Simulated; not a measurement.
A series of runs on SnPHO3 (Cc).

It takes space group Cc (No. 9, monoclinic). The conventional cell has a = 7.076 Å, b = 12.347 Å, c = 4.682 Å, α = 90.00°, β = 120.93°, γ = 90.00°. Nearest to Sn lie 3 O at 2.17 to 2.24 Å. Nearest to H lie 1 P at 1.41 Å. Nearest to P lie 1 H at 1.41 Å and 3 O at 1.54 to 1.55 Å. O has 1 P at 1.54 Å and 1 Sn at 2.24 Å nearest. Nearest to O lie 1 P at 1.54 Å and 1 Sn at 2.17 Å. Nearest to O lie 1 P at 1.55 Å and 1 Sn at 2.19 Å. Farther neighbours and most contacts between anions are not listed.

```cif
data_structure
_symmetry_space_group_name_H-M 'P 1'
_symmetry_Int_Tables_number 1
_cell_length_a 7.1153
_cell_length_b 7.1153
_cell_length_c 4.6819
_cell_angle_alpha 104.807
_cell_angle_beta 104.807
_cell_angle_gamma 120.368
_cell_volume 175.43
loop_
_atom_site_label
_atom_site_type_symbol
_atom_site_fract_x
_atom_site_fract_y
_atom_site_fract_z
_atom_site_occupancy
Sn1 Sn 0.03463 0.75762 0.94131 1
Sn2 Sn 0.75762 0.03463 0.44131 1
H3 H 0.41254 0.30196 0.89693 1
H4 H 0.30196 0.41254 0.39693 1
P5 P 0.63862 0.36570 0.10893 1
P6 P 0.36570 0.63862 0.60893 1
O7 O 0.76269 0.60704 0.41906 1
O8 O 0.60704 0.76269 0.91906 1
O9 O 0.56563 0.14316 0.17399 1
O10 O 0.14316 0.56563 0.67399 1
O11 O 0.79227 0.39886 0.91665 1
O12 O 0.39886 0.79227 0.41665 1
```

Geometry: measured cell, ions relaxed with PBE. The runs that relaxed it are not among those shown.

Gaps on one mesh (2×2×4 mesh, 731 empty bands, screening to 150 eV, PAW set soft_1 files) as the start is changed. Program: an electronic-structure code.

```
                         run  exact-exchange fraction  start gap (eV)  G0W0 gap (eV)
                         PBE                        0           3.596          5.282
PBE with 30 % exact exchange                      0.3           5.609          6.151
PBE with 40 % exact exchange                      0.4           6.289          6.396
PBE with 50 % exact exchange                      0.5           6.973          6.625
PBE with 60 % exact exchange                      0.6           7.659          6.839
```

Question: Fit the last column against the exact-exchange fraction by a straight line and predict the withheld run, PBE with 10 % exact exchange (exact-exchange fraction = 0.1). How good is the prediction?

Least squares: the means are x = 0.36 and y = 6.259 eV; Σ(x − x̄)(y − ȳ) = 0.5543 and Σ(x − x̄)² = 0.212, so the slope is 2.615.

G0W0: 5.317 +2.6146 x eV, with an r.m.s. residual of 0.037 eV. It predicts 5.579 eV; the run gave 5.597 eV, a miss of +0.018 eV, 1 % of the range of the series. The prediction is good.

The start's gap rises by 6.77 eV per unit and the G0W0 gap by 2.61 eV, 39 % of it: G0W0 removes part of the dependence on its start, not all.

Limits: not at the basis limit; no spin-orbit coupling; coarse k mesh.

Wall times in the study that this comes from, which may hold more runs than are used here (G0W0, SnPHO3, 12 atoms, k-mesh 2×2×4, cutoff 420 eV, 731 empty bands, screening cutoff 150 eV, contour deformation), all on 1 × NVIDIA H100 80GB HBM3 (shared by up to 6 runs) with 2 threads of AMD EPYC 7R13 (Zen 3), shared host:

| level | runs | wall time |
| --- | --- | --- |
| PBE | 1 | 37 s |
| PBE-type hybrid | 5 | 86 s to 2.2 min each |

[Paths, hosts, dates, memory and timing lines, banners, echoed tables and standing remarks are left out of the program output.]

[Logs are printed without paths, hosts, clocks, repeated set-up lines and the standing remarks that a program may print on its own settings, such as how far it seeks lower states.]

[Runs of the session that timed out or met a known fault of the program may be left out.]

[Cells called generated may have been cut or substituted from an entry of the Crystallography Open Database or the Materials Project.]

[Hosts, paths, dates, database ids (printed as entryN), source tags and the programs' standing remarks are cut or masked in the printed files.]
